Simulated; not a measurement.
# Angle-resolved view of monolayer H-MoSe2, strain +2 %, part 2 of 2

Wanted: the bands by layer, the work function or ionisation potential, and valence spectra of monolayer H-MoSe2, strain +2 %.

DFT, PBEsol, plane-wave PAW, scalar-relativistic; PAW set soft_1.

So far, gap on the k-mesh (eV): step 3 (relaxing the atoms) 1.30.

### 4. Layer-resolved bands, DOS and potential (continued)

Maxima picked by a test of local sharpness, so broad peaks and shoulders can be missing; peaks within 0.45 eV of a curve's cut are left out. Valence peaks, by row:

| photon energy (eV) | binding energy (eV) | height (% of the maximum within 13 eV) | main shell | its share (%) |
| --- | --- | --- | --- | --- |
| 21.2 | 4.692 | 70.7 | Se 4p | 50.51 |
| 21.2 | 3.642 | 77.46 | Se 4p | 53.23 |
| 21.2 | 2.842 | 91.82 | Mo 4d | 54.46 |
| 21.2 | 1.592 | 95.45 | Se 4p | 51.13 |
| 21.2 | 0.6419 | 100 | Mo 4d | 72.62 |
| 40.8 | 12.39 | 20.59 | Mo 4d | 50.28 |
| 40.8 | 4.692 | 59.48 | Mo 4d | 69.68 |
| 40.8 | 3.642 | 64.33 | Mo 4d | 66.66 |
| 40.8 | 2.842 | 80.21 | Mo 4d | 73.9 |
| 40.8 | 1.642 | 79.81 | Mo 4d | 70.43 |
| 40.8 | 0.5919 | 100 | Mo 4d | 87.61 |
| 150 | 12.44 | 92.65 | Se 4s | 90.42 |
| 150 | 4.692 | 74.53 | Se 4p | 56.07 |
| 150 | 3.642 | 87.91 | Se 4p | 54.88 |
| 150 | 2.892 | 93.61 | Se 4p | 52.89 |
| 150 | 1.592 | 100 | Se 4p | 57.11 |
| 150 | 0.6919 | 95.6 | Mo 4d | 60.86 |
| 1487 | 12.44 | 84.47 | Se 4s | 90.34 |
| 1487 | 4.692 | 74.42 | Se 4p | 61.39 |
| 1487 | 3.642 | 87.84 | Se 4p | 60.05 |
| 1487 | 2.892 | 92.55 | Se 4p | 58.49 |
| 1487 | 1.542 | 100 | Se 4p | 63.62 |
| 1487 | 0.6919 | 91.01 | Mo 4d | 55.31 |
| 9252 | 12.44 | 100 | Se 4s | 97.91 |
| 9252 | 4.692 | 25.68 | Se 4p | 72.13 |
| 9252 | 3.692 | 35.82 | Se 4p | 59.84 |
| 9252 | 2.892 | 29.27 | Se 4p | 74.97 |
| 9252 | 1.542 | 33.83 | Se 4p | 76.22 |
| 9252 | 0.8419 | 25.2 | Se 4p | 74.63 |

From the valence-band maximum. Planar mean, electrostatic potential against z:

| z (Å) | planar mean, electrostatic potential (eV) |
| --- | --- |
| 0 | 5.50 |
| 1 | 5.50 |
| 2 | 5.50 |
| 3 | 5.50 |
| 4 | 5.50 |
| 5 | 5.47 |
| 6 | 4.88 |
| 7 | -2.39 |
| 8 | -4.58 |
| 9 | -15.1 |
| 10 | -5.35 |
| 11 | -2.62 |
| 12 | 4.28 |
| 13 | 5.44 |
| 14 | 5.50 |
| 15 | 5.50 |
| 16 | 5.50 |
| 17 | 5.50 |
| 18 | 5.50 |

Shapes are the site's partial DOS without matrix elements, which overweights lines from ligand s bands. The intensity by emission energy less the core level's binding energy, zero at the valence-band maximum; read off at these points; values in % of the unpolarised maximum:

| emission energy less the core level's binding energy (eV) | Se K-beta valence | Se K-beta valence, E along x | Se K-beta valence, E along y | Se K-beta valence, E along z | Se L3-N1 | Mo L-beta2 |
| --- | --- | --- | --- | --- | --- | --- |
| -15.50 | 2.21 | 2.17 | 2.17 | 2.29 | 9.87 | 2.70 |
| -15.00 | 2.51 | 2.47 | 2.47 | 2.60 | 14.5 | 3.33 |
| -14.50 | 2.89 | 2.84 | 2.84 | 2.99 | 22.7 | 4.27 |
| -14.00 | 3.36 | 3.30 | 3.30 | 3.47 | 36.7 | 5.71 |
| -13.50 | 3.88 | 3.82 | 3.82 | 3.98 | 57.4 | 7.84 |
| -13.00 | 4.36 | 4.31 | 4.31 | 4.45 | 84.0 | 10.5 |
| -12.50 | 4.69 | 4.65 | 4.65 | 4.77 | 99.8 | 12.5 |
| -12.00 | 4.85 | 4.82 | 4.82 | 4.91 | 80.4 | 12.1 |
| -11.50 | 4.99 | 4.97 | 4.97 | 5.02 | 47.6 | 9.90 |
| -11.00 | 5.26 | 5.26 | 5.26 | 5.26 | 27.2 | 7.85 |
| -10.50 | 5.73 | 5.75 | 5.75 | 5.69 | 16.9 | 6.66 |
| -10.00 | 6.42 | 6.46 | 6.46 | 6.33 | 11.4 | 6.18 |
| -9.50 | 7.37 | 7.45 | 7.45 | 7.22 | 8.16 | 6.21 |
| -9.00 | 8.65 | 8.78 | 8.78 | 8.40 | 6.17 | 6.63 |
| -8.50 | 10.4 | 10.6 | 10.6 | 9.98 | 4.87 | 7.46 |
| -8.00 | 12.8 | 13.1 | 13.1 | 12.1 | 3.99 | 8.77 |
| -7.50 | 16.1 | 16.7 | 16.7 | 15.1 | 3.40 | 10.8 |
| -7.00 | 21.1 | 21.9 | 21.9 | 19.4 | 3.04 | 13.9 |
| -6.50 | 28.4 | 29.7 | 29.7 | 25.7 | 2.90 | 18.8 |
| -6.00 | 39.2 | 41.3 | 41.3 | 35.1 | 3.12 | 27.0 |
| -5.50 | 53.8 | 56.5 | 56.5 | 48.3 | 3.92 | 39.6 |
| -5.00 | 69.3 | 71.9 | 71.9 | 64.0 | 5.05 | 54.6 |
| -4.50 | 81.8 | 82.8 | 82.8 | 79.8 | 6.09 | 65.9 |
| -4.00 | 90.7 | 89.2 | 89.2 | 93.7 | 8.10 | 74.2 |
| -3.50 | 96.8 | 94.4 | 94.4 | 101 | 8.76 | 83.4 |
| -3.00 | 99.6 | 98.5 | 98.5 | 102 | 6.30 | 92.3 |
| -2.77 | 100.0 | 99.1 | 99.1 | 102 | 5.36 | 95.4 |
| -2.67 | 100.0 | 99.0 | 99.0 | 102 | 5.03 | 96.5 |
| -2.50 | 99.9 | 98.4 | 98.4 | 103 | 4.62 | 97.8 |
| -2.00 | 99.1 | 94.3 | 94.3 | 109 | 4.48 | 99.8 |
| -1.50 | 95.5 | 86.6 | 86.6 | 113 | 4.78 | 99.7 |
| -1.00 | 84.8 | 74.3 | 74.3 | 106 | 3.87 | 99.8 |
| -0.50 | 67.9 | 58.7 | 58.7 | 86.3 | 2.95 | 94.8 |
| 0.00 | 49.9 | 43.2 | 43.2 | 63.3 | 1.95 | 72.7 |
| 0.50 | 35.3 | 30.8 | 30.8 | 44.3 | 1.25 | 46.8 |
| 1.00 | 25.3 | 22.3 | 22.3 | 31.4 | 0.920 | 29.8 |

Sums over each group's atoms; left-over states aren't shared out by site. Site centres, by row:

| group | element | shell | occupied states | centre of occupied part (eV) | centre up to the window's top (eV) |
| --- | --- | --- | --- | --- | --- |
| layer 1 | Se | 4s | 1.805 | -11.79 | -10.92 |
| layer 1 | Se | 4p | 4.164 | -2.923 | -1.334 |
| layer 2 | Mo | 5s | 0.5402 | -8.786 | -4.21 |
| layer 2 | Mo | 4d | 5.257 | -2.911 | -0.3639 |
| layer 3 | Se | 4s | 1.805 | -11.79 | -10.92 |
| layer 3 | Se | 4p | 4.164 | -2.923 | -1.334 |

The spectra weight each projected shell by its atomic cross section (Dirac–Hartree–Slater) and angular factor, for linear light with the analyser at 54.7° from the polarisation. Broadening, on top of any smearing of the DOS itself: a Gaussian of 0.2 eV and a Lorentzian of 0.2 eV plus 0.05 times the binding energy (full widths), Fermi edge at 77 K. Each atom is damped by exp[−depth/(λ cos θ)], θ = 75° from the normal, λ from the universal curve. Curves are cut 10 eV under the photon energy, above any shell that the free atom's threshold puts out of reach, or at the lower edge of the window: 11.2 eV at 21.2 eV, 15.9 eV at 40.8 eV, 15.9 eV at 150 eV, 15.9 eV at 1486.7 eV and 15.9 eV at 9251.7 eV. A star in tables and legends marks shells that hold the states left over by the projection (0.9 % of the filled ones), a stand-in for orbitals that the files don't project on. Dipole terms alone, which is rough above 3 keV; no background, satellites or final-state effects.

How the area divides among the shells (%):

| shell | 21.2 eV | 40.8 eV | 150 eV | 1486.7 eV | 9251.7 eV |
| --- | --- | --- | --- | --- | --- |
| Se 4s | 0.0 | 5.1 | 29.4 | 27.7 | 62.7 |
| Se 4p | 44.8 | 23.0 | 36.3 | 41.2 | 29.4 |
| Mo 5s | 0.0 | 0.1 | 0.6 | 0.8 | 2.2 |
| Mo 4d | 55.1 | 71.7 | 33.6 | 30.2 | 5.5 |

Cross sections used, in Mb an electron:

| shell | 21.2 eV | 40.8 eV | 150 eV | 1486.7 eV | 9251.7 eV |
| --- | --- | --- | --- | --- | --- |
| Se 4s | - | 0.075 | 0.040 | 0.0011 | 2.4e-5 |
| Se 4p | 2.0 | 0.14 | 0.021 | 6.9e-4 | 4.9e-6 |
| Mo 5s | 0.022 | 0.027 | 0.0084 | 2.2e-4 | 5.6e-6 |
| Mo 4d | 5.0 | 1.6 | 0.047 | 8.4e-4 | 1.5e-6 |

Regions along c: top from 10.3 to 14.7 Å, middle from 8.5 to 9.7 Å.

States with weight above 0.08 nearest the zero at K of the zone, within the window kept, -5.5 to 4.2 eV (levels that the program groups as degenerate share a row):

| E (eV) | weight, total | weight, top | weight, middle |
| --- | --- | --- | --- |
| -4.93 | 1.00 | 0.24 | 0.19 |
| -4.40 | 1.00 | 0.32 | 0.07 |
| -3.89 | 1.00 | 0.28 | 0.19 |
| -3.38 | 1.00 | 0.23 | 0.38 |
| -2.78 | 1.00 | 0.39 | 0.04 |
| -1.91 | 1.00 | 0.25 | 0.23 |
| 0.00 | 1.00 | 0.08 | 0.72 |
| 1.31 | 1.00 | 0.04 | 0.63 |
| 2.79 | 1.00 | 0.23 | 0.38 |
| 3.08 | 1.00 | 0.10 | 0.67 |

States with weight above 0.08 nearest the zero at Γ of the zone, within the window kept, -5.5 to 4.2 eV (levels that the program groups as degenerate share a row):

| E (eV) | weight, total | weight, top | weight, middle |
| --- | --- | --- | --- |
| -5.31 | 1.00 | 0.21 | 0.41 |
| -2.28 | 2.00 | 0.20 | 1.16 |
| -1.55 | 1.00 | 0.32 | 0.08 |
| -1.27 | 2.00 | 0.31 | 0.69 |
| 0.00 | 1.00 | 0.17 | 0.32 |
| 2.81 | 2.00 | 0.53 | 0.47 |
| 3.12 | 2.00 | 0.60 | 0.60 |

States with weight above 0.08 nearest the zero at M of the zone, within the window kept, -5.5 to 4.2 eV (levels that the program groups as degenerate share a row):

| E (eV) | weight, total | weight, top | weight, middle |
| --- | --- | --- | --- |
| -4.56 | 1.00 | 0.33 | 0.10 |
| -3.77 | 1.00 | 0.22 | 0.40 |
| -2.82 | 1.00 | 0.19 | 0.27 |
| -1.65 | 1.00 | 0.29 | 0.17 |
| -0.79 | 1.00 | 0.31 | 0.15 |
| -0.62 | 1.00 | 0.14 | 0.45 |
| 1.79 | 1.00 | 0.04 | 0.81 |
| 2.24 | 1.00 | 0.06 | 0.67 |
| 3.58 | 1.00 | 0.18 | 0.33 |
| 4.11 | 1.00 | 0.25 | 0.35 |

The largest force component on a free atom is 0.058 eV/Å, a little over the usual target of 0.03 eV/Å.

### 5. Results

| Property | Result |
| --- | --- |
| ionisation potential | 5.50 eV |
| electron affinity (Kohn–Sham) | 4.19 eV |

In words: The valence top of monolayer H-MoSe2, strain +2 % lies 5.50 eV below the vacuum and the lowest empty level 4.19 eV. The gap on the path is direct at K. The scalar-relativistic gap is 0.36 eV wider than in the crystal as given, the usual direction, since the bands that disperse along the stacking narrow in few sheets; relaxation of the sheet may add to it. At 21.2 eV the valence spectrum has its highest listed peaks within 10.8 eV at 0.6 eV (Mo 4d), 1.6 eV (Se 4p), 2.8 eV (Mo 4d), 3.6 eV (Se 4p) and 4.7 eV (Se 4p). At 1486.7 eV the valence spectrum has its highest listed peaks within 13 eV at 0.7 eV (Mo 4d), 1.5 eV (Se 4p), 2.9 eV (Se 4p), 3.6 eV (Se 4p) and 12.4 eV (Se 4s). The shell named is the one with most of the intensity, cross sections included, not always the one with most states there. In the main run, from 1486.7 eV towards hard X-rays the Se 4s share grows by 35 points, as its cross section falls more slowly with photon energy than those of the shells it gains on. The strain counts from the parent's lattice, not from this functional's own. The affinity uses the Kohn–Sham gap, which is too small, so the true affinity is lower and the true ionisation potential usually higher.

Wall times of the underlying runs (MoSe2, 3 atoms, cutoff 420 eV), on shared hosts:

| run | level | k-mesh | hardware | wall time |
| --- | --- | --- | --- | --- |
| relaxation of atoms | PBEsol+D3(BJ) | 6×6×1 | 4 threads of Arm Neoverse V2 | 2.7 s |
| SCF, states at listed k-points and DOS | PBEsol | 12×12×1 | 4 threads of Arm Neoverse V2 | 8.1 s |
| SCF | PBEsol | 8×8×8 | 4 threads of Arm Neoverse V1 | 2.8 s |

[Hosts, paths, dates, database ids (printed as entryN), source tags and the programs' standing remarks are cut or masked in the printed files.]

[Maps of the electrostatic potential energy from the program leave out the sawtooth potential of an applied field or a dipole correction, so their vacuum need not be flat; work functions include it.]
